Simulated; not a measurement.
**The vacancy V_Mg in MgO (Fm-3m) at charge 0**

One charge state (0) of a vacancy in MgO (Fm-3m), run in a cell of 54 host atoms with 1 Mg taken out.

Calculated with an electronic-structure code; plane-wave PAW DFT, r2SCAN; relaxation and single points of a defect supercell.

Report form: the programs' logs are mostly left out.

### Step 1. Set-up

The cell holds 53 atoms: 26 Mg and 27 O. Its edges and angles: a = 8.792 Å, b = 8.792 Å, c = 8.792 Å, α = 60.0°, β = 60.0°, γ = 60.0°. It derives from MgO (space group Fm-3m). Nearest the centre at fractional (0.667, 0.667, 0.333): O28 at 2.07 Å, O32 at 2.07 Å, O44 at 2.07 Å, O34 at 2.07 Å, O50 at 2.07 Å, O46 at 2.07 Å, Mg15 at 2.93 Å, Mg39 at 2.93 Å.

Structure file:

```xyz
53
Lattice="0.0000 6.2166 6.2166 6.2166 0.0000 6.2166 6.2166 6.2166 0.0000" Properties=species:S:1:pos:R:3 pbc="T T T"
Mg    0.0000    0.0000    0.0000
O     2.0722    2.0722    2.0722
Mg    2.0722    2.0722    0.0000
O     4.1444    4.1444    2.0722
Mg    4.1444    4.1444    0.0000
O     6.2166    6.2166    2.0722
Mg    2.0722    0.0000    2.0722
O     4.1444    2.0722    4.1444
Mg    4.1444    2.0722    2.0722
O     6.2166    4.1444    4.1444
Mg    6.2166    4.1444    2.0722
O     8.2888    6.2166    4.1444
Mg    4.1444    0.0000    4.1444
O     6.2166    2.0722    6.2166
Mg    6.2166    2.0722    4.1444
O     8.2888    4.1444    6.2166
Mg    8.2888    4.1444    4.1444
O    10.3610    6.2166    6.2166
Mg    0.0000    2.0722    2.0722
O     2.0722    4.1444    4.1444
Mg    2.0722    4.1444    2.0722
O     4.1444    6.2166    4.1444
Mg    4.1444    6.2166    2.0722
O     6.2166    8.2888    4.1444
Mg    2.0722    2.0722    4.1444
O     4.1444    4.1444    6.2166
Mg    4.1444    4.1444    4.1444
O     6.2166    6.2166    6.2166
Mg    6.2166    6.2166    4.1444
O     8.2888    8.2888    6.2166
Mg    4.1444    2.0722    6.2166
O     6.2166    4.1444    8.2888
Mg    6.2166    4.1444    6.2166
O     8.2888    6.2166    8.2888
Mg    8.2888    6.2166    6.2166
O    10.3610    8.2888    8.2888
Mg    0.0000    4.1444    4.1444
O     2.0722    6.2166    6.2166
Mg    2.0722    6.2166    4.1444
O     4.1444    8.2888    6.2166
Mg    4.1444    8.2888    4.1444
O     6.2166   10.3610    6.2166
Mg    2.0722    4.1444    6.2166
O     4.1444    6.2166    8.2888
Mg    4.1444    6.2166    6.2166
O     6.2166    8.2888    8.2888
Mg    6.2166    8.2888    6.2166
O     8.2888   10.3610    8.2888
Mg    4.1444    4.1444    8.2888
O     6.2166    6.2166   10.3610
O     8.2888    8.2888   10.3610
Mg    8.2888    8.2888    8.2888
O    10.3610   10.3610   10.3610
```

The host's dielectric constants go in as inputs: 3.24 for the electrons alone, 10.37 with the ions, from a response run on this crystal (DFPT, PBEsol) at that run's own cell.

The relaxed host is scaled by −1.5 % along all axes; the dielectric constants are those of the unstrained host.

The cell's shortest repeat is 8.8 Å.

### Step 2. Relaxing the atoms, r2SCAN

Each atom starts 0.05 Å or so off its site in a random direction: a symmetric start keeps its symmetry, and would miss off-centre moves and Jahn–Teller distortions. Forces are taken at one point at (¼, ¼, ¼).

File q0.relax/input.yaml:

```yaml
crystal:
  lattice:
    - [0.0, 2.07219142, 2.07219142]
    - [2.07219142, 0.0, 2.07219142]
    - [2.07219142, 2.07219142, 0.0]
  atoms:
    - { symbol: Mg, position: [0.0, 0.0, 0.0] }
    - { symbol: O, position: [0.5, 0.5, 0.5] }
  supercell: [3, 3, 3]
  defects: [{ vacancy: 50 }]
basis:
  ecutwfc: 500
  xc_grid: 2
hamiltonian:
  xc: r2scan
  pseudopotentials: { kind: paw, paw: { folder: soft_1 } }
kpoints:
  mp_grid: { grid: [1, 1, 1], shift: [0.25, 0.25, 0.25] }
scf:
  occupations: { method: fixed }
  max_iter: 100
output:
  forces: true
  charged_corrections: { epsilon: 3.24, static_epsilon: 10.37 }
relax:
  f_tol: 0.02
  max_steps: 80
  random_displacement: { amplitude: 0.05, seed: 237 }
checkpoint:
  write: "../q0.relax.run"
  compress: false
  write_wavefunctions: true
  write_every: 100000
```

On the command line:

```bash
dft run input.yaml --threads 4 --pin off --max-ram 7536MiB --backend cpu --events-out ev --progress --plain --runs-dir out
```

The job ended after 64 s (4 threads of Arm Neoverse V2, shared host; peak memory 1.2 GiB).

Residual by cycle:

cycle, log10 residual and a bar from the least value:
```
        1        1.4 ##############################
       10        0.5 ###############
       19       -0.2 #####
       28       -0.5 
       37       -0.3 ##
       46       -0.3 ###
       55       -0.1 ######
       64       -0.2 #####
       73       -0.2 #####
       82       -0.2 ####
       91       -0.5 #
      100       -0.2 #####
```

The run stopped without converging, so none of its numbers is a property of the system.

After 100 cycles the residual stands at 0.62, against 0.44 at cycle 51 and a least value of 0.094. The cap of 100 cycles in the input ended the loop.

The program's message: “Error: did not converge after 100 iterations: dr2 = 6.20e-1 (threshold 1.00e-5), under the density mixer `msr1`, which `scf.mixing.algorithm: auto` chose by the deck's other keys (type `scf.mixing.alg …”

### Step 3. Geometry

Random displacements of about 0.05 Å break the site symmetry at the start, so that the relaxation can reach a distorted minimum if there is one. Forces are taken at one point at (¼, ¼, ¼).

The mend: a small smearing, so that levels that cross can share an electron.

q0.relax_smeared/input.yaml, as its differences from q0.relax/input.yaml of step 2:

```diff
@@ -19,3 +19,3 @@
 scf:
-  occupations: { method: fixed }
+  occupations: { method: fermi_dirac, width: 0.01 }
   max_iter: 100
@@ -29,3 +29,3 @@
 checkpoint:
-  write: "../q0.relax.run"
+  write: "../q0.relax_smeared.run"
   compress: false
```

The job ended after 87 s (4 threads; peak memory 1.4 GiB).

Relaxation path:

| step | energy less that of the first step (eV) | largest force component (eV/Å) |
| --- | --- | --- |
| 1 | 0.0000 | 1.9960 |
| 2 | -1.1999 | 0.9653 |
| 3 | -1.6927 | 0.2810 |
| 4 | -1.7059 | 0.0574 |
| 5 | -1.7073 | 0.0116 |

The atoms that moved most (Å, from the sites as typed, ahead of the random displacement, the mean shift of all atoms taken out):

| atom | dx | dy | dz | length |
| --- | --- | --- | --- | --- |
| O50 | 0.000 | 0.000 | 0.106 | 0.106 |
| O46 | 0.000 | 0.106 | 0.000 | 0.106 |
| O34 | 0.106 | 0.000 | 0.000 | 0.106 |
| O28 | 0.000 | 0.000 | -0.106 | 0.106 |
| O32 | 0.000 | -0.106 | 0.000 | 0.106 |
| O44 | -0.106 | 0.000 | 0.000 | 0.106 |
| Mg35 | -0.045 | 0.000 | 0.045 | 0.064 |
| Mg13 | 0.045 | 0.000 | -0.045 | 0.063 |

The largest force component ends at 0.0116 eV/Å, within the tolerance of 0.02 eV/Å. The energy fell by 1.71 eV, counted from the randomly displaced start.

The atoms nearest to the centre after the run:

| atom | distance (Å) |
| --- | --- |
| O34 | 2.173 |
| O46 | 2.175 |
| O50 | 2.175 |
| O28 | 2.181 |
| O32 | 2.181 |
| O44 | 2.183 |
| Mg35 | 2.865 |
| Mg21 | 2.867 |
| Mg47 | 2.867 |
| Mg37 | 2.868 |
| Mg13 | 2.869 |
| Mg52 | 2.869 |
| Mg9 | 2.869 |
| Mg39 | 2.870 |
| Mg15 | 2.871 |
| Mg33 | 2.880 |

### Step 4. Single point on the relaxed structure

Defect states can disperse in a cell of this size, so the energy is taken again at a 2×2×2 shifted mesh, on the relaxed structure. This run also reports how far each state near the gap is spread.

The sampling is now a 2×2×2 shifted mesh.

File q0.point/input.yaml:

```yaml
crystal:
  checkpoint: "../q0.relax_smeared.run"
  host: checkpoint
basis:
  ecutwfc: 500
  xc_grid: 2
hamiltonian:
  xc: r2scan
  pseudopotentials: { kind: paw, paw: { folder: soft_1 } }
kpoints:
  mp_grid: { grid: [2, 2, 2], shift: [0.5, 0.5, 0.5] }
scf:
  occupations: { method: fermi_dirac, width: 0.01 }
  max_iter: 100
output:
  forces: true
  eigenvalues: true
  charged_corrections:
    epsilon: 3.24
    static_epsilon: 10.37
    defect_position: [0.666667, 0.666667, 0.333333]
  eigenstates: { localisation: true }
  populations: true
  band_densities: [{ bands: [v1, v1] }, { bands: [c1, c1] }]
  write_density: true
  write_potential: true
  volumetric_format: npy
  elf: true
checkpoint:
  read: "../q0.relax_smeared.run"
  write: "../q0.point.run"
  compress: false
  write_wavefunctions: false
  write_every: 100000
```

Elapsed: 59 s, on 4 threads; peak memory 3.2 GiB.

Under r2SCAN at a 2×2×2 shifted mesh the largest force component on this structure is 0.10 eV/Å, so it isn't at rest in these settings.

States next to the filling edge at the first k-point, on the run's own zero (eigenstates.tsv). The participation number counts the atoms that a state is spread over, of 53; bands count from 0.

| spin | band | energy (eV) | occupation | participation | largest share on | share |
| --- | --- | --- | --- | --- | --- | --- |
| both | 204 | 7.268 | 2.00 | 20.3 | O32 | 0.07 |
| both | 205 | 7.365 | 2.00 | 26.7 | O22 | 0.06 |
| both | 206 | 7.365 | 2.00 | 26.7 | O36 | 0.06 |
| both | 207 | 7.466 | 2.00 | 20.2 | O32 | 0.08 |
| both | 208 | 7.672 | 2.00 | 9.7 | O50 | 0.20 |
| both | 209 | 7.672 | 2.00 | 9.7 | O32 | 0.15 |
| both | 210 | 7.816 | 0.00 | 23.6 | O32 | 0.08 |
| both | 211 | 7.816 | 0.00 | 23.6 | O28 | 0.09 |
| both | 212 | 14.535 | 0.00 | 52.6 | O6 | 0.02 |
| both | 213 | 16.434 | 0.00 | 52.0 | O6 | 0.02 |
| both | 214 | 17.082 | 0.00 | 47.7 | O6 | 0.04 |

Löwdin populations of the atoms near the centre, and their excess over far atoms of the same element, which can also hold differences between inequivalent host sites (the log counts sites from 0):

| atom | distance from the centre (Å) | electrons | excess |
| --- | --- | --- | --- |
| O34 | 2.17 | 7.334 | -0.064 |
| O46 | 2.17 | 7.334 | -0.064 |
| O50 | 2.18 | 7.334 | -0.064 |
| O28 | 2.18 | 7.334 | -0.064 |
| O32 | 2.18 | 7.334 | -0.064 |
| O44 | 2.18 | 7.334 | -0.064 |
| Mg35 | 2.87 | 8.423 | -0.006 |
| Mg21 | 2.87 | 8.423 | -0.006 |

ELF in the ac plane at fractional y = 0.667, through the centre, with atoms of Mg within 0.45 Å of it. It is the smooth field of the valence electrons, not physical close to the nuclei.

Values, 13 rows by 16 columns, each cell a mean:
```
0.26 0.15 0.10 0.16 0.12 0.23 0.26 0.06 0.17 0.11 0.19 0.27 0.09 0.14 0.13 0.16
0.06 0.08 0.11 0.26 0.20 0.07 0.08 0.07 0.22 0.26 0.08 0.07 0.07 0.16 0.28 0.13
0.08 0.25 0.21 0.09 0.09 0.06 0.19 0.26 0.10 0.09 0.06 0.13 0.28 0.15 0.08 0.08
0.19 0.11 0.17 0.06 0.22 0.22 0.12 0.16 0.09 0.17 0.24 0.14 0.14 0.14 0.09 0.27
0.24 0.19 0.08 0.09 0.16 0.21 0.26 0.07 0.10 0.12 0.23 0.27 0.09 0.10 0.08 0.22
0.12 0.08 0.11 0.28 0.15 0.11 0.15 0.05 0.20 0.18 0.08 0.15 0.06 0.18 0.27 0.10
0.09 0.21 0.16 0.13 0.13 0.08 0.15 0.14 0.08 0.11 0.06 0.08 0.18 0.12 0.14 0.11
0.12 0.17 0.23 0.07 0.17 0.18 0.11 0.18 0.08 0.02 0.02 0.04 0.16 0.13 0.09 0.21
0.23 0.12 0.08 0.06 0.21 0.20 0.24 0.05 0.05 0.02 0.01 0.01 0.03 0.05 0.09 0.25
0.21 0.12 0.12 0.24 0.11 0.17 0.21 0.06 0.17 0.12 0.03 0.02 0.03 0.12 0.16 0.12
0.08 0.13 0.12 0.20 0.19 0.08 0.12 0.12 0.15 0.17 0.06 0.07 0.09 0.08 0.18 0.13
0.09 0.22 0.24 0.06 0.11 0.09 0.16 0.28 0.10 0.09 0.13 0.08 0.22 0.13 0.06 0.15
0.23 0.10 0.11 0.05 0.27 0.22 0.16 0.10 0.08 0.18 0.23 0.23 0.08 0.10 0.12 0.26
```
Columns run along a (8.8 Å), rows up along c (8.8 Å). Atoms in or near the plane, at fractional coordinates: Mg at (0.99, 0.01), Mg at (0.99, 0.33), Mg at (0.00, 0.67), Mg at (0.33, 0.00), Mg at (0.34, 0.33), Mg at (0.34, 0.66), Mg at (0.67, 0.01), Mg at (0.67, 0.66).

Electrostatic potential energy in the ac plane at fractional y = 0.667, through the centre, with atoms of Mg within 0.45 Å of it. With pseudopotentials it is smooth inside the atoms' cores, unlike the true potential.

Values in eV, 13 rows by 16 columns, each cell a mean:
```
-48 -14   9  10  -6 -48 -37   3  11   5 -29 -46  -5  10   8 -19
  5   6  10  12  11   6   3   8  11  11   9   5   7  10  11  10
  8  11  12   9   6   8  10  11  10   6   7  10  12  10   7   4
-33   3  11   6 -27 -40  -6  10   8 -17 -45 -14   9  10  -5 -47
-70 -21   8   9 -19 -69 -48   3  10  -8 -61 -61  -3  10   4 -40
 -8  -3   8  11   9  -5 -13   4  11  11   0 -14   1  10  11   6
 10  10  11  10   9   9  10  11  14  15  14  12  11  10   9   9
 -7   9  11   6 -18 -22   3  12  15  16  16  15  14  10  -4 -27
-67  -9  10   8 -28 -74 -41   6  14  16  16  16  15  12  -3 -60
-31 -10   8  11   5 -21 -26   2  12  15  15  16  16  14  11  -6
  8   8  10  11  10   9   8   9  10  11  13  14  15  13  11  10
  2  10  11   6  -6  -2   9  11   8  -4 -10   6  12  10   0 -12
-55  -3  10   5 -42 -65 -19   9   9 -19 -69 -43   4   9  -8 -64
```
Columns run along a (8.8 Å; values clipped at the 3rd and 97th percentile), rows up along c (8.8 Å). Atoms in or near the plane, at fractional coordinates: Mg at (0.99, 0.01), Mg at (0.99, 0.33), Mg at (0.00, 0.67), Mg at (0.33, 0.00), Mg at (0.34, 0.33), Mg at (0.34, 0.66), Mg at (0.67, 0.01), Mg at (0.67, 0.66).

Valence density in the ac plane at fractional y = 0.667, through the centre, with atoms of Mg within 0.45 Å of it. It is the smooth field of the valence electrons, not physical close to the nuclei.

Values in e/Å³, 13 rows by 16 columns, each cell a mean:
```
 8  1  0  0  1  9  4  0  0  0  4  7  0  0  0  2
 0  0  0  0  0  0  0  0  0  0  0  0  0  0  0  0
 0  0  0  0  0  0  0  0  0  0  0  0  0  0  0  0
 5  0  0  0  3  7  1  0  0  1  7  2  0  0  0  7
16  2  0  0  2 17  8  0  0  1 13 11  0  0  0  6
 1  0  0  0  0  1  1  0  0  0  0  1  0  0  0  0
 0  0  0  0  0  0  0  0  0  0  0  0  0  0  0  0
 1  0  0  0  1  3  0  0  0  0  0  0  0  0  0  3
15  1  0  0  3 19  6  0  0  0  0  0  0  0  1 12
 4  1  0  0  0  3  3  0  0  0  0  0  0  0  0  1
 0  0  0  0  0  0  0  0  0  0  0  0  0  0  0  0
 0  0  0  0  1  0  0  0  0  0  1  0  0  0  0  1
11  1  0  0  5 15  3  0  0  2 16  8  0  0  1 13
```
Columns run along a (8.8 Å), rows up along c (8.8 Å). Atoms in or near the plane, at fractional coordinates: Mg at (0.99, 0.01), Mg at (0.99, 0.33), Mg at (0.00, 0.67), Mg at (0.33, 0.00), Mg at (0.34, 0.33), Mg at (0.34, 0.66), Mg at (0.67, 0.01), Mg at (0.67, 0.66).

From the caveats of place-levels on the r2SCAN run of this state at a 2×2×2 shifted mesh, each cut to its opening words:

- charge 0: its alignment with the host at atomic sites is doubtful: the cell is too small to show whether the defect's potential has decayed: take a larger one

### Step 5. Summary of results

| Item | Value |
| --- | --- |
| charge | 0 |
| total moment | none, the run has no spin polarisation |
| energy over the lowest state of this charge, uncorrected | 0.14 eV |
| energy gained in the first finished relaxation of this state as set up | 1.71 eV, from the randomly displaced start |
| largest displacement from the ideal sites | 0.11 Å |
| atoms nearest to the centre | O 2.17, O 2.17, O 2.18, O 2.18, O 2.18, O 2.18 Å |
| states at the filling edge | filled in part |

What this shows: At charge 0 the cell relaxes by 1.71 eV from its start (a figure that depends in part on that start) in its first finished relaxation; after the last one (r2SCAN) atoms stand up to 0.11 Å from the ideal sites. place-levels (r2SCAN) holds charge 0 at 2 μB (lowest) and 0 μB (0.14 eV over the lowest), and puts (+1/0) at -0.11 eV (with band filling) and (0/−1) at 0.36 eV above the valence top, with a gap of 6.15 eV. Another run of this charge, with another spin or start, lies 0.14 eV lower under r2SCAN at a 2×2×2 shifted mesh, a margin that sampling or further relaxation can turn. The energy fell by 1.707 eV from the randomly displaced start; against the sites as typed, O50 ends farthest off, by 0.11 Å, once the mean shift is taken out. Under r2SCAN at a 2×2×2 shifted mesh, some levels at the filling edge are filled in part, under a smearing of 0.01 eV. Fixed occupations did not converge here, and a width of 0.01 eV did. What this leaves open: the images are only 8.8 Å apart; r2SCAN makes the gap too small and tends to spread out bound carriers; force components of up to 0.10 eV/Å remain in a run at the final settings.

[Logs are printed without paths, hosts, clocks, repeated set-up lines and the standing remarks that a program may print on its own settings, such as how far it seeks lower states.]

[Hosts, paths, dates, database ids (printed as entryN), source tags and the programs' standing remarks are cut or masked in the printed files.]

[A defect's name tells the site on which it was built; relaxed atoms can leave that site.]

[For some hosts the program warned that the k-mesh of the response run may be too coarse for force constants and the static dielectric constant; such warnings are not shown here.]
